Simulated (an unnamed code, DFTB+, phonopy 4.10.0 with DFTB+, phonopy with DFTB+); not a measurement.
# CaSi2 (P6/mmm): cheap methods against DFT phonons, part 2 of 3

Aim: how near do cheap force models come to DFT for the phonons of CaSi2 (P6/mmm)?

unnamed code; DFT LDA, scalar-relativistic, plane waves, PAW (first level; the others are named where they enter).

So far. Step 2 (A first look): No gap opens on this mesh, so smearing is kept; the start stands at -3.4 GPa. Step 4 (Tight relaxation): The pressure is down to 0.005 GPa, small enough for phonons.

### 5. Reference phonons by linear response

Linear response needs no supercell and no finite shift, so it serves as the reference.

input.yaml reads:

```yaml
crystal:
  lattice:
    - [4.0039983035, 0.0, 0.0]
    - [-2.0019991518, 3.4675642475, 0.0]
    - [0.0, 0.0, 4.1277014343]
  atoms:
    - { symbol: Ca, position: [0.0, 0.0, 0.0] }
    - { symbol: Si, position: [0.3333333333, 0.6666666667, 0.5] }
    - { symbol: Si, position: [0.6666666667, 0.3333333333, 0.5] }
kpoints:
  mp_grid: { grid: [12, 12, 12] }
hamiltonian:
  xc: lda
scf:
  occupations: { method: methfessel_paxton, width: 0.15 }
output:
  eigenvalues: true
phonons:
  method: dfpt
  qmesh: [2, 2, 3]
  temperatures: { t_max: 1000, t_step: 50 }
  qpath:
    path:
      - [[0.0, 0.0, 0.0], [0.5, 0.0, 0.0], [0.33333333, 0.33333333, 0.0], [0.0, 0.0, 0.0], [0.0, 0.0, 0.5], [0.5, 0.0, 0.5], [0.33333333, 0.33333333, 0.5], [0.0, 0.0, 0.5]]
      - [[0.5, 0.0, 0.5], [0.5, 0.0, 0.0]]
      - [[0.33333333, 0.33333333, 0.5], [0.33333333, 0.33333333, 0.0]]
    npoints: 12
```

Command:

```bash
dft run input.yaml --threads 2 --pin off --max-ram 5120MiB --backend cpu --events-out ev --progress --plain --runs-dir out
```

Numbers of over 12 decimals in the logs are rounded to 6 here.

The log of the run:

```text
Warning: phonons: the dynamical matrix that this run interpolates holds no multipole term above the dipole-dipole one, and a site of this crystal is no centre of inversion, so its interpolated transverse optical and acoustic branches and sound speeds can stay off near Gamma, and the density of states and the thermodynamics with them. What a run solves at a wave vector of phonons.qpoints, Gamma apart, where the deck admits one, is free of this, and under fd what a larger phonons.supercell samples
[...]
Crystal: 3 atoms, lattice volume = 57.310 Å³
Basis set: ecut = 420 eV, 1117 PW (Γ), exchange–correlation on 54×54×60 points (8 copies of the dense FFT grid, shifted against one another)
Bands: 13, of which v1, the nominal top of the filled ones, is band 9 counted from 1 (8 counted from 0)
Symmetry: 24 space group operations
k-points: 133 of 1728
[...]
SCF iter   1: F=—  HF=-2991.115295 eV  |F-HF|=—  |Δ(HF+E_count)|=         —  Δρ=4.97e-3  dr2=2.49e-2  ethr=1.77e-3  ⟨swp⟩=6.3  Hψ=11706  notcnv=0
[...]
SCF iter   9: F=-2991.107808 eV  HF=-2991.107808 eV  |F-HF|=4.55e-13  |Δ(HF+E_count)|=  1.14e-11  S|Δr|=    0.00e0  Δρ=9.41e-9  dr2=6.39e-14  ethr=1.00e-12  ⟨swp⟩=5.5  Hψ=7168  notcnv=0
the search or the solves at the SCF's close seem to have found levels that the self-consistency loop had missed (the run counts 2). By its estimate they hold under 1e-12 electrons; where the run keeps them, the occupations were computed again with them
SCF 1 converged in 9 iterations: F = -2991.107808 eV  dr2 = 6.39e-14
[...]
SCF iter   3: F=-2991.107808 eV  HF=-2991.107808 eV  |F-HF|=4.55e-12  |Δ(HF+E_count)|=  7.73e-12  S|Δr|=    0.00e0  Δρ=1.20e-7  dr2=6.26e-12  ethr=1.00e-12  ⟨swp⟩=1.7  Hψ=5354  notcnv=0
SCF 2 converged in 3 iterations: F = -2991.107808 eV  dr2 = 6.26e-12
phonons: the bands overlap, so this run is a metal and interpolates without the dipole-dipole term. If the crystal is really an insulator or semiconductor, its LO-TO splitting is missing
NSCF: frozen V_eff on 133 k-points
[...]
DFPT response loops at q = (0, 0, 0) (fractional): preconditioner auto → Kerker (q_TF=auto, 2.249 Å⁻¹) (partly filled bands, converged f_vac=0.000); β = 1.00, the filter's whole step (`scf.mixing.beta` (0.50) is not read by the response loops under this deck's `scf.mixing.preconditioner`; to damp them name `kerker` or `kerker_dos`, under which they read `scf.mixing.beta`, and type it under 1.00, their step now; both keys bind the ground state too); Broyden in place of MSR1
[...]
SCF converged after 9 iterations
[...]
Free energy (F): -2991.107808 eV
[...]
Internal energy: -2991.105819 eV  (E = F + TS)
E sigma→0 (E₀):  -2991.107311 eV
Entropy (-TS):   -0.001989 eV (-0.663 meV/atom)
Fermi energy:    8.902450 eV
[...]
--- Band table (eV; the first three rows and the last of 133) ---
  k-point 0: bands = [... 5 lower, 6.0636, 6.0636, 6.4227, 8.3897, 8.5583, 10.2197, 10.2197, 12.6041]
  k-point 1: bands = [... 5 lower, 6.0257, 6.0915, 6.0915, 8.4275, 8.9807, 10.0699, 10.0699, 12.8464]
  k-point 2: bands = [... 5 lower, 5.2783, 6.1711, 6.1711, 8.5368, 9.7487, 9.7487, 9.8065, 12.5422]
  k-point 132: bands = [... 5 lower, 0.1702, 3.7643, 6.4279, 6.4279, 10.7497, 12.3948, 12.3948, 13.2815]
--- Phonons (Γ-DFPT): 4 representative perturbations + reference (Σ response iterations 12) ---
  ASR residual: 9.104e-6 → 0.000e0 eV/Å²; symmetrization residual: 8.518e-7 eV/Å²
  ASR residual per site (eV/Å²): 9.10e-6 9.07e-7 9.07e-7
  Γ frequencies (cm⁻¹): -41.04 0.00 0.00 0.00 205.44 205.44 266.74 439.28 439.28
--- Phonons (arbitrary-q DFPT): 4 irreducible q on the 2×2×3 mesh ---
  q = [0.0000, 0.0000, 0.0000] (star 1, of the zone-centre solve; hermiticity 1.57e-7, symmetrization 1.96e-11): -41.04 -0.00 0.00 0.00 205.44 205.44 266.74 439.28 439.28
  q = [0.0000, 0.0000, 0.3333] (star 2, 4 solved perturbations in 1488 linear systems a pass and spin channel, the states on 516 of 1728 k-point pairs; hermiticity 2.77e-7, symmetrization 8.25e-10): -67.80 105.96 105.96 138.51 180.93 180.93 231.93 447.47 447.47
  q = [0.0000, -0.5000, 0.0000] (star 3, 6 solved perturbations on 301 of 1728 k-point pairs; hermiticity 4.00e-7, symmetrization 8.86e-11): 70.40 145.87 147.47 150.52 176.42 213.69 296.10 377.78 416.62
[...]
sum rule: each row above includes the acoustic sum rule's correction from the zone centre's row sums; it moved no ω² by more than (0.25 cm⁻¹)²
  mesh force constants: q→R imaginary residual 1.07e-16; ASR residual 9.104e-6 → 0.000e0 eV/Å²; symmetrization residual 7.994e-15 eV/Å²
  interpolated dispersion: 111 rows × 9 modes
  density of states and harmonic sums: on the 18×18×15 q-mesh, interpolated from the force constants of a 2×2×3 supercell (no non-analytic term)
  largest difference from the sums on the solved wave vectors: F 8.90e-2 eV, S 1.23e-4 and C_V 3.36e-5 eV/K
  zero-point energy: 0.122499 eV/cell   skipped modes (ω ≤ 0): 49, of them read as no rigid motion or as one in doubt: 46 (1.105e-1 modes/cell left out, lowest -74.33 cm⁻¹)   left out of the sums: 1.23e-2 of the cell's modes: C_V's classical limit lies that fraction below 3 k_B per atom; for a crystal, a wire or a layer, F and S can be off by more, and a phonons.interpolated_qmesh denser along its periods is the remedy for the sampling
```

Run time: 1.8 min. Hardware: 2 threads of Intel Xeon Platinum 8488C (Sapphire Rapids), shared host; peak memory 1.2 GiB.

Worked out from the results:

- sum-rule residual before enforcement: 9.10e-6 eV/Å²
- lowest frequency on the path: -74.61 cm⁻¹
- share of modes beyond 3i cm⁻¹ on the dense interpolated mesh: 0.0133
- highest optical zone-centre mode (no LO-TO term): 439.3 cm⁻¹
- lowest optical zone-centre mode: -41.04 cm⁻¹
- lowest mode on the q mesh (acoustic ones at the zone centre apart): -67.8 cm⁻¹

Frequencies (cm⁻¹) at each irreducible wavevector; negative means imaginary. Frequencies by wavevector:

```csv
q (fractions),star,mode 1,mode 2,mode 3,mode 4,mode 5,mode 6,mode 7,mode 8,mode 9
0 0 0,1,-41.04,0,0,0,205.4,205.4,266.7,439.3,439.3
0 0 0.3333,2,-67.8,106,106,138.5,180.9,180.9,231.9,447.5,447.5
0 -0.5 0,3,70.4,145.9,147.5,150.5,176.4,213.7,296.1,377.8,416.6
0 -0.5 0.3333,6,109.6,115.3,148.5,166.9,200.8,206.3,301.9,374,422.7
```

No LO-TO term; unit eigenvectors of the mass-weighted matrix. Modes at Γ, with each element's share of the kinetic energy (negative means imaginary):

```csv
mode,frequency (cm⁻¹),Ca %,Si %
1,-41.0,0,100
2,0.0,42,58
3,0.0,42,58
4,0.0,42,58
5,205.4,58,42
6,205.4,58,42
7,266.7,58,42
8,439.3,0,100
9,439.3,0,100
```

Displacements in mode 1 (-41.0 cm⁻¹), the largest set to 1:
```
Ca1  0.00  0.00  0.00
Si2  0.00  0.00  1.00
Si3  0.00  0.00 -1.00
```

Displacements in mode 6 (205.4 cm⁻¹), the largest set to 1:
```
Ca1  0.00  1.00  0.00
Si2  0.00 -0.71  0.00
Si3  0.00 -0.71  0.00
```

The lowest mode on the 2×2×3 mesh, acoustic ones at Γ apart, is imaginary, 68i cm⁻¹.

### 6. Forces on displaced supercells, DFTB+ GFN1-xTB

Moving one atom of a 2×2×3 supercell by 0.02 Å and reading all forces gives a row of force constants; symmetry keeps the number of cells small. Extended tight binding keeps a minimal basis and fitted matrix elements, to save cost against DFT; its parameters were fitted to molecules.

This step: GFN1-xTB tight binding, periodic (DFTB+ 25.1).

forces.py reads:

```python
import os
import numpy as np
from ase.io import read, write
from ase.units import Rydberg
from ase.calculators.dftb import Dftb
from glob import glob

def calculator(label):
    return Dftb(label=label, directory=label, kpts={'size': (6, 6, 4), 'gamma': True}, Hamiltonian_='xTB', Hamiltonian_Method='GFN1-xTB', Hamiltonian_SCCTolerance=1e-8, Hamiltonian_MaxSCCIterations=200, Hamiltonian_Filling='Fermi { Temperature [K] = 1160 }', Hamiltonian_Mixer='Broyden { MixingParameter = 0.1 }')

forces = []
for name in sorted(glob('POSCAR-*')):
    atoms = read(name, format='vasp')
    atoms.calc = calculator(name.replace('POSCAR', 'disp'))
    forces.append(atoms.get_forces())
    print(name, 'energy', round(atoms.get_potential_energy(), 6), 'eV  largest force', round(float(abs(forces[-1]).max()), 5), 'eV/A', flush=True)
np.save('forces.npy', np.array(forces))
```

POSCAR reads:

```
Ca Si
 1.0000000000000000
     4.0039983035026943   -0.0000000000000000    0.0000000000000000
    -2.0019991517513471    3.4675642475431281    0.0000000000000000
     0.0000000000000000    0.0000000000000000    4.1277014342984524
 Ca  Si 
   1   2
Direct
  0.0000000000000000 -0.0000000000000000  0.0000000000000000
  0.3333333333333334  0.6666666666666669  0.5000000000000000
  0.6666666666666666  0.3333333333333334  0.5000000000000000
```

displace.py reads:

```python
import phonopy
from phonopy.interface.calculator import read_crystal_structure, write_supercells_with_displacements
cell, info = read_crystal_structure('POSCAR', interface_mode='vasp')
ph = phonopy.Phonopy(cell, supercell_matrix=[2, 2, 3], primitive_matrix='P')
ph.generate_displacements(distance=0.02)
write_supercells_with_displacements('vasp', ph.supercell, ph.supercells_with_displacements)
ph.save('phonopy_disp.yaml')
print(len(ph.supercells_with_displacements), 'displaced supercells of', len(ph.supercell), 'atoms')
```

Command:

```bash
python displace.py
OMP_NUM_THREADS=2 python forces.py
```

The log of the run:

```text
POSCAR-001 energy -1400.304913 eV  largest force 0.25559 eV/A
POSCAR-002 energy -1400.306794 eV  largest force 0.20896 eV/A
```

The largest force components lie between 0.21 and 0.26 eV/Å.

### 7. From forces to phonons, DFTB+ GFN1-xTB

Forces over shifts give the constants, symmetry fills in the rest, and the drift of the forces is removed so that the acoustic modes vanish at Γ. Only wavevectors that fit the supercell are exact.

phonons.py reads:

```python
import numpy as np
import phonopy

ph = phonopy.load('phonopy_disp.yaml', produce_fc=False, is_nac=False)
f = np.load('forces.npy')
ph.forces = f - f.mean(axis=1, keepdims=True)
ph.produce_force_constants()
ph.symmetrize_force_constants()
ph.run_mesh([2, 2, 3], is_gamma_center=True)
m = ph.get_mesh_dict()
for q, w, x in zip(m['qpoints'], m['weights'], m['frequencies']):
    print('q', np.round(q, 4), 'weight', w, 'THz', np.round(x, 3))
ph.run_mesh([15, 15, 15], is_gamma_center=True)
ph.run_thermal_properties(temperatures=[100, 300], cutoff_frequency=0.05)
for t, F, S, C in zip(*ph.thermal_properties.thermal_properties):
    print(f'T {t:.0f} K  F {F:.3f} kJ/mol  S {S:.3f} J/K/mol  Cv {C:.3f} J/K/mol')
```

Command:

```bash
python phonons.py
```

The log of the run:

```text
<dir> DeprecationWarning: get_mesh_dict() is deprecated. Use the mesh property to access the Mesh result object; its qpoints, weights, frequencies, eigenvectors, and group_velocities attributes replace the dict keys.
  m = ph.get_mesh_dict()
q [0. 0. 0.] weight 1 THz [-6.834  0.     0.     0.     9.142 11.642 11.642 16.36  16.36 ]
q [-0.5  0.   0. ] weight 3 THz [-5.687  3.015  5.807  6.992  7.255  8.576 13.512 15.15  16.751]
q [0.     0.     0.3333] weight 2 THz [-6.457 -3.798  5.89   5.89   8.399 10.243 10.243 16.444 16.444]
q [-0.5     0.      0.3333] weight 6 THz [-3.429  3.637  7.054  8.198  9.046 11.823 12.026 15.004 16.788]
T 100 K  F 15.762 kJ/mol  S 8.932 J/K/mol  Cv 18.073 J/K/mol
T 300 K  F 9.937 kJ/mol  S 48.548 J/K/mol  Cv 52.374 J/K/mol
```

Numbers from this step:

| Quantity | Value |
| --- | --- |
| share of modes beyond 3i cm⁻¹ on the dense interpolated mesh | 0.1181 |
| lowest frequency on the path | -227.9 cm⁻¹ |
| highest optical zone-centre mode (no LO-TO term) | 545.7 cm⁻¹ |
| lowest optical zone-centre mode | -227.9 cm⁻¹ |
| lowest mode on the q mesh (acoustic ones at the zone centre apart) | -227.9 cm⁻¹ |

No LO-TO term; unit eigenvectors of the mass-weighted matrix. Modes at Γ, with each element's share of the kinetic energy (negative means imaginary):

```csv
mode,frequency (cm⁻¹),Ca %,Si %
1,-227.9,0,100
2,0.0,42,58
3,0.0,42,58
4,0.0,42,58
5,304.9,58,42
6,388.3,58,42
7,388.3,58,42
8,545.7,0,100
9,545.7,0,100
```

Displacements in mode 1 (-227.9 cm⁻¹), the largest set to 1:
```
Ca1  0.00  0.00  0.00
Si2  0.00  0.00  1.00
Si3  0.00  0.00 -1.00
```

Displacements in mode 9 (545.7 cm⁻¹), the largest set to 1:
```
Ca1  0.00  0.00  0.00
Si2  0.19 -1.00  0.00
Si3 -0.19  1.00  0.00
```

Frequencies (cm⁻¹) at each irreducible wavevector; negative means imaginary. Frequencies by wavevector:

```csv
q (fractions),star,mode 1,mode 2,mode 3,mode 4,mode 5,mode 6,mode 7,mode 8,mode 9
0 0 0,1,-227.9,0,0,0,304.9,388.3,388.3,545.7,545.7
-0.5 0 0,3,-189.7,100.6,193.7,233.2,242,286.1,450.7,505.3,558.8
0 0 0.3333,2,-215.4,-126.7,196.5,196.5,280.1,341.7,341.7,548.5,548.5
-0.5 0 0.3333,6,-114.4,121.3,235.3,273.5,301.7,394.4,401.2,500.5,560
```

Phonopy, no LO-TO term. Phonon branches along the path, in cm⁻¹:

```csv
point,branch 1,branch 2,branch 3,branch 4,branch 5,branch 6,branch 7,branch 8,branch 9
Γ,-228,0,0,0,305,388,388,546,546
halfway,-216,120,218,263,297,316,317,534,548
M,-190,101,194,233,242,286,451,505,559
halfway,-171,58,205,241,275,300,435,480,566
K,-115,-115,229,241,306,306,439,439,571
halfway,-210,125,238,254,300,306,332,519,554
Γ,-228,0,0,0,305,388,388,546,546
halfway,-220,-135,152,152,302,362,362,548,548
A,-211,104,203,257,257,301,301,549,549
halfway,-169,178,246,304,306,306,325,527,555
L,-75,128,236,307,309,362,441,499,560
halfway,-47,119,225,307,309,386,453,478,568
H,81,81,217,308,308,433,433,468,574
halfway,-155,171,240,305,307,324,357,517,559
A,-211,104,203,257,257,301,301,549,549
jump to L,-75,128,236,307,309,362,441,499,560
halfway,-143,114,235,247,297,356,416,502,560
M,-190,101,194,233,242,286,451,505,559
jump to H,81,81,217,308,308,433,433,468,574
halfway,-56,-56,223,308,308,372,436,436,572
K,-115,-115,229,241,306,306,439,439,571
```

The phonon branches as a text plot (rows in cm⁻¹):

```
    557 |********************************************************
    524 |  *****       ***          ****         **
    490 |       **    *                 ***    **    ******
    457 |      *******                   ******          ****
    423 |         ****                 **   ** *     ** *  ******
    390 |*   **       *   ****        *   **  * *     **     *
    357 | **           * **   **       ***     ***   *        *
    323 |   *      **** **   *  **   *************   *  *  ****
    290 |******************** **  ******       ************    **
    256 |   *************       *******          ****  *  *     *
    223 |  ****** ********      **  *  **********  * ************
    190 |      ***       *     *  ****            ***     *
    156 | **                       *  **       ***
    123 | * ***       *** *   *   *     ****  *     *****
     89 |  *   ***       **  *   *          **           ***
     56 |**               **                **              *
     23 |*        *        **
    -11 |            *                                       *
    -44 |                   *              *  *
    -78 |          **        *          ***          *        *
   -111 |                     * *      *       *      *        **
   -144 |          ***         *      *         **     **
   -178 |      ****   *             **            *      **
   -211 |******        *************               **
         Γ      M   K       Γ     A      L   H      A|L   M|H   K
```

The phonon density of states has structure finer than the step of the table below, so its rows give means over 25 cm⁻¹, whole bins alone (the curve runs from -238 to 600 cm⁻¹). Peaks (cm⁻¹: height): Ca 305.1: 0.073; Si -185.2: 0.00995, 120.6: 0.0166, 231.3: 0.0294, 558.2: 0.0426.

Phonopy on the run's constants, 17x17x13 mesh, Gaussian sigma 6.0 cm-1. The phonon density of states by wavenumber; means over each step; values in 1/cm⁻¹/cell:

```csv
wavenumber (cm⁻¹),Ca,Si
-225,0,0.00416
-200,1.1e-5,0.00940
-175,1.4e-5,0.00887
-150,1.6e-5,0.00647
-125,1.5e-4,0.00475
-100,2.3e-4,0.00348
-75,2.7e-4,0.00235
-50,1.8e-4,0.00127
-25,5.4e-5,7.2e-4
0,1.6e-5,1.2e-4
25,1.9e-4,6.1e-4
50,3.6e-4,0.00146
75,5.7e-4,0.00304
100,9.5e-4,0.00796
125,0.00157,0.0139
150,9.9e-4,0.00602
175,7.2e-4,0.00274
200,0.00181,0.00455
225,0.00331,0.0234
250,0.00755,0.0113
275,0.0107,0.00512
300,0.0508,0.00715
325,0.0152,0.00696
350,0.00722,0.00641
375,0.00504,0.00667
400,0.00480,0.00627
425,0.00435,0.00478
450,0.00220,0.00289
475,2.5e-4,0.00651
500,1.4e-4,0.0136
525,1.5e-4,0.0128
550,1.5e-4,0.0302
575,7.1e-5,0.0140
```

The thermal lines of the log leave the imaginary modes out and are not taken as results.

The top of the spectrum, reached at another wavevector, goes from 450 cm⁻¹ in the first level to 574 cm⁻¹ in the same cell, which was relaxed with LDA and not with GFN1-xTB.

### 8. The two compared: unnamed-code LDA and DFTB+ GFN1-xTB

Modes are matched by rank at each shared wavevector, so modes of unlike symmetry can be paired where their order differs.

Numbers from this step:

```
root-mean-square difference             : 132.5 cm⁻¹
largest difference                      : 260.1 cm⁻¹
root-mean-square difference on the path : 126.3 cm⁻¹
largest difference on the path          : 276.1 cm⁻¹
```

The 12 of 33 modes that differ most. Frequencies side by side:

```csv
q (reciprocal lattice),mode,unnamed-code LDA (cm⁻¹),DFTB+ GFN1-xTB (cm⁻¹)
0 0 0,1,-41.04,-227.9
0 0 0,6,205.4,388.3
0 0 0.3333,1,-67.8,-215.4
0 0 0.3333,2,106,-126.7
0 0 0.3333,6,180.9,341.7
0 -0.5 0,1,70.4,-189.7
0 -0.5 0,7,296.1,450.7
0 -0.5 0,8,377.8,505.3
0 -0.5 0,9,416.6,558.8
0 -0.5 0.3333,1,109.6,-114.4
0 -0.5 0.3333,6,206.3,394.4
0 -0.5 0.3333,9,422.7,560
```

Lines: unnamed-code LDA. Phonon branches along the path, in cm⁻¹:

```csv
point,branch 1,branch 2,branch 3,branch 4,branch 5,branch 6,branch 7,branch 8,branch 9
Γ,-41,0,0,0,205,205,267,439,439
halfway,42,82,88,154,190,227,248,416,428
M,70,146,148,150,176,214,296,378,417
halfway,91,141,154,154,175,210,303,361,423
K,124,124,163,163,168,205,329,329,427
halfway,60,96,96,163,189,236,242,407,428
Γ,-41,0,0,0,205,205,267,439,439
halfway,-60,82,82,108,191,191,247,445,445
A,-75,137,137,161,161,184,199,450,450
halfway,56,135,143,166,184,200,233,423,438
L,99,127,149,172,203,206,304,373,425
halfway,104,119,164,181,203,205,306,358,428
H,110,110,178,195,195,206,328,328,430
halfway,73,129,149,170,189,201,244,412,436
A,-75,137,137,161,161,184,199,450,450
L,99,127,149,172,203,206,304,373,425
halfway,102,120,148,162,195,209,300,375,421
M,70,146,148,150,176,214,296,378,417
H,110,110,178,195,195,206,328,328,430
halfway,114,114,173,181,181,206,328,328,429
K,124,124,163,163,168,205,329,329,427
```

The same for DFTB+ GFN1-xTB:

```csv
point,branch 1,branch 2,branch 3,branch 4,branch 5,branch 6,branch 7,branch 8,branch 9
Γ,-228,0,0,0,305,388,388,546,546
M,-190,101,194,233,242,286,451,505,559
K,-115,-115,229,241,306,306,439,439,571
Γ,-228,0,0,0,305,388,388,546,546
A,-211,104,203,257,257,301,301,549,549
L,-75,128,236,307,309,362,441,499,560
H,81,81,217,308,308,433,433,468,574
A,-211,104,203,257,257,301,301,549,549
L,-75,128,236,307,309,362,441,499,560
M,-190,101,194,233,242,286,451,505,559
H,81,81,217,308,308,433,433,468,574
K,-115,-115,229,241,306,306,439,439,571
```

The first set of phonon branches as a text plot (rows in cm⁻¹):

```
    557 |
    524 |
    490 |
    457 |                    ********             ***
    423 |********************       ***************  ************
    390 |    ****     **              ***      **     *****
    357 |        *****                   *** **      *
    323 |          **                      ***             ******
    290 |      ****  *                 ****   **     ******
    256 |******       **********      *         *
    223 | ********* *******     *  ***           **    ******
    190 |*********** ********************************************
    156 |   *************       ************  *************   ***
    123 |  * ***  ****** *     ***** ************* ******* ******
     89 | * *    **   ***     **      ******   **    ** **
     56 | *******       ***  **      *           *        *
     23 |* *             ****                     *
    -11 | *
    -44 |*                *****    **
    -78 |                      ****                **
   -111 |
   -144 |
   -178 |
   -211 |
         Γ      M   K       Γ     A      L   H       L     H    K
```

Differences on the mesh leave out the acoustic modes at Γ and count each listed wavevector once.

The largest difference on the solved modes is 260.1 cm⁻¹, 58 % of the first level's highest frequency, between 70 and 190i cm⁻¹ as paired by rank.

[end of part 2 of 3]

[Host names and launcher messages were left out of these logs when they were recorded.]

[Logs are printed without paths, hosts, clocks, repeated set-up lines and the standing remarks that a program may print on its own settings, such as how far it seeks lower states.]

[Hosts, paths, dates, database ids (printed as entryN), source tags and the programs' standing remarks are cut or masked in the printed files.]
